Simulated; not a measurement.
# Pnnm (COD entry) AlH3, size series (96 atoms) under strain: runs compared

Aim: relax Pnnm (COD entry) AlH3, size series (96 atoms), then change its volume and shape to read moduli from the stress.

Computed with an electronic-structure code: Kohn-Sham DFT, PBE, PAW (set soft_2), plane waves.

## (1) The cell as built

The cell holds 96 atoms: 24 Al and 72 H. Its edges and angles: a = 10.761 Å, b = 7.356 Å, c = 11.550 Å, α = 90.0°, β = 90.0°, γ = 90.0°. It derives from AlH3 (Pnnm, COD entry), repeated 2×1×2. Pnnm (COD entry) AlH3 (cell 5.381, 7.356, 5.775, 90, 90, 90), 2 x 1 x 2 conventional cells; ideal positions.

Limits known from the start: Only the Γ point is sampled.

## (2) The reference run

The reference is a single point at the end of the relaxation.

Every strained cell starts from the geometry of this run, and its atoms are relaxed with the cell held.

Its input, with most atom lines left out:

```yaml
crystal:
  lattice:
    - [10.99402, 0.0, 0.0]
    - [0.0, 7.27994, 0.0]
    - [0.0, 0.0, 11.72451]
  atoms:
    - { symbol: Al, position: [1.0, 1.0, 0.25] }
    - { symbol: Al, position: [0.25, 0.5, 1.0] }
    - { symbol: Al, position: [0.39519, 0.08523, 1.0] }
    - { symbol: Al, position: [0.10481, 0.91477, 1.0] }
    - { symbol: Al, position: [0.35481, 0.58523, 0.25] }
    - { symbol: Al, position: [0.14519, 0.41477, 0.25] }
    - { symbol: H, position: [1.0, 0.5, 0.25] }
    [... atom lines 8 to 96 left out ...]
kpoints:
  mp_grid: { grid: [1, 1, 1] }
hamiltonian:
  xc: pbe
scf:
  occupations: { method: fixed }
output:
  forces: true
  stress: true
  populations: intrinsic
  dos:
    method: { smearing: { sigma: 0.1 } }
    de: 0.1
    projected: { site_lists: { Al: [Al], H: [H] } }
  eigenvalues: true
  write_density: true
  write_potential: true
  volumetric_format: npy
  elf: true
```

| Item | Value |
| --- | --- |
| free energy per atom | -146.2707 eV/atom |
| r.m.s. force component | 0.00162 eV/Å |
| pressure | -0.008505 GPa |

Filled and empty levels are parted by 3.42 eV at Γ alone; the mesh holds the band edges only if they fold onto it, so the gap at this level can be narrower or closed, while semilocal functionals tend to narrow gaps against experiment.

## (3) The runs

Each row is one run, on 4 threads of AMD EPYC 9R45, shared host. The free energy is the program's total, comparable only between runs with the same functional, potentials and atoms.

| run | atoms | outcome | ionic steps, all passes | free energy (eV) | time | host memory (GiB) |
| --- | --- | --- | --- | --- | --- | --- |
| Single point at the start | 96 | converged | - | -14038.071 | 1.6 s | 0.80 |
| Cell and atoms relaxed | 96 | converged | 8 | -14041.986 | 7.7 s | 0.84 |
| Single point at the relaxed geometry | 96 | converged | - | -14041.986 | 2.5 s | 0.87 |
| Volume -3 % | 96 | converged | 2 | -14041.865 | 2.6 s | 0.86 |
| Volume +3 % | 96 | converged | 2 | -14041.872 | 2.7 s | 0.89 |
| Volume -6 % | 96 | converged | 3 | -14041.498 | 3.7 s | 0.84 |
| Volume +6 % | 96 | converged | 3 | -14041.559 | 3.8 s | 0.90 |
| Volume -10 % | 96 | converged | 3 | -14040.548 | 3.6 s | 0.83 |
| Stretched by 1 % along x | 96 | converged | 2 | -14041.959 | 2.6 s | 0.88 |
| Compressed by 1 % along x | 96 | converged | 2 | -14041.958 | 2.8 s | 0.87 |
| Sheared by 2 % in xy | 96 | converged | 2 | -14041.942 | 2.7 s | 0.87 |

In some runs the program notes that the SCF threshold is loose for the stress.

## (4) Pressure against volume

Atoms are relaxed at each volume, in the scaled cell.

| volume change (%) | volume (Å³/atom) | energy change (meV/atom) | pressure (GPa) | largest move on relaxing (Å) | bonds | gap (eV) |
| --- | --- | --- | --- | --- | --- | --- |
| -10 | 8.797 | 14.98 | 5.28 | 0.08 | 144 | 3.77 |
| -6 | 9.188 | 5.09 | 2.91 | 0.05 | 144 | 3.67 |
| -3 | 9.482 | 1.26 | 1.40 | 0.02 | 144 | 3.55 |
| +0 | 9.775 | 0.00 | -0.01 | - | 144 | 3.42 |
| +3 | 10.068 | 1.18 | -1.19 | 0.02 | 144 | 3.30 |
| +6 | 10.361 | 4.45 | -2.32 | 0.04 | 144 | 3.19 |

## (5) Uniaxial strain and shear

Stress (GPa, compression positive) less that of the relaxed cell, atoms relaxed:

| strain | xx | yy | zz | xy | energy change (meV/atom) |
| --- | --- | --- | --- | --- | --- |
| stretched by 1 % along x | -0.872 | -0.393 | -0.079 | 0.000 | 0.29 |
| compressed by 1 % along x | 0.929 | 0.414 | 0.078 | 0.000 | 0.30 |
| sheared by 2 % in xy | 0.009 | 0.009 | 0.002 | -0.672 | 0.46 |

## (6) Outcome

The bulk modulus, from the slope of pressure against ln V over the three points nearest the relaxed volume, is 43.2 GPa; a quadratic over all points gives a pressure derivative of about 2.9. The gap goes from 3.77 eV at the smallest volume to 3.19 eV at the largest, -3.6 eV per unit of ln V by a straight line, on the run's k-points. In the Cartesian axes of the cell, finite differences give C11 = 90.0, C12 = 40.4, C13 = 7.85 and C66 = 33.6 GPa (the shear of 2 % is the engineering strain, εxy = 0.01).

**Limits.** Strains are finite and relaxations stop at the force tolerance of the input, which can leave moduli too stiff; they are those of a static cell at zero temperature. Volumes are changed with the cell's shape held, so in an anisotropic solid the modulus lies over the one under free hydrostatic load. The program notes that the SCF threshold of the relaxations is loose for the stress.

The DFT runs together took 36 s of wall time.

[Logs are printed without paths, hosts, clocks, repeated set-up lines and the standing remarks that a program may print on its own settings, such as how far it seeks lower states.]

[Hosts, paths, dates, database ids (printed as entryN), source tags and the programs' standing remarks are cut or masked in the printed files.]
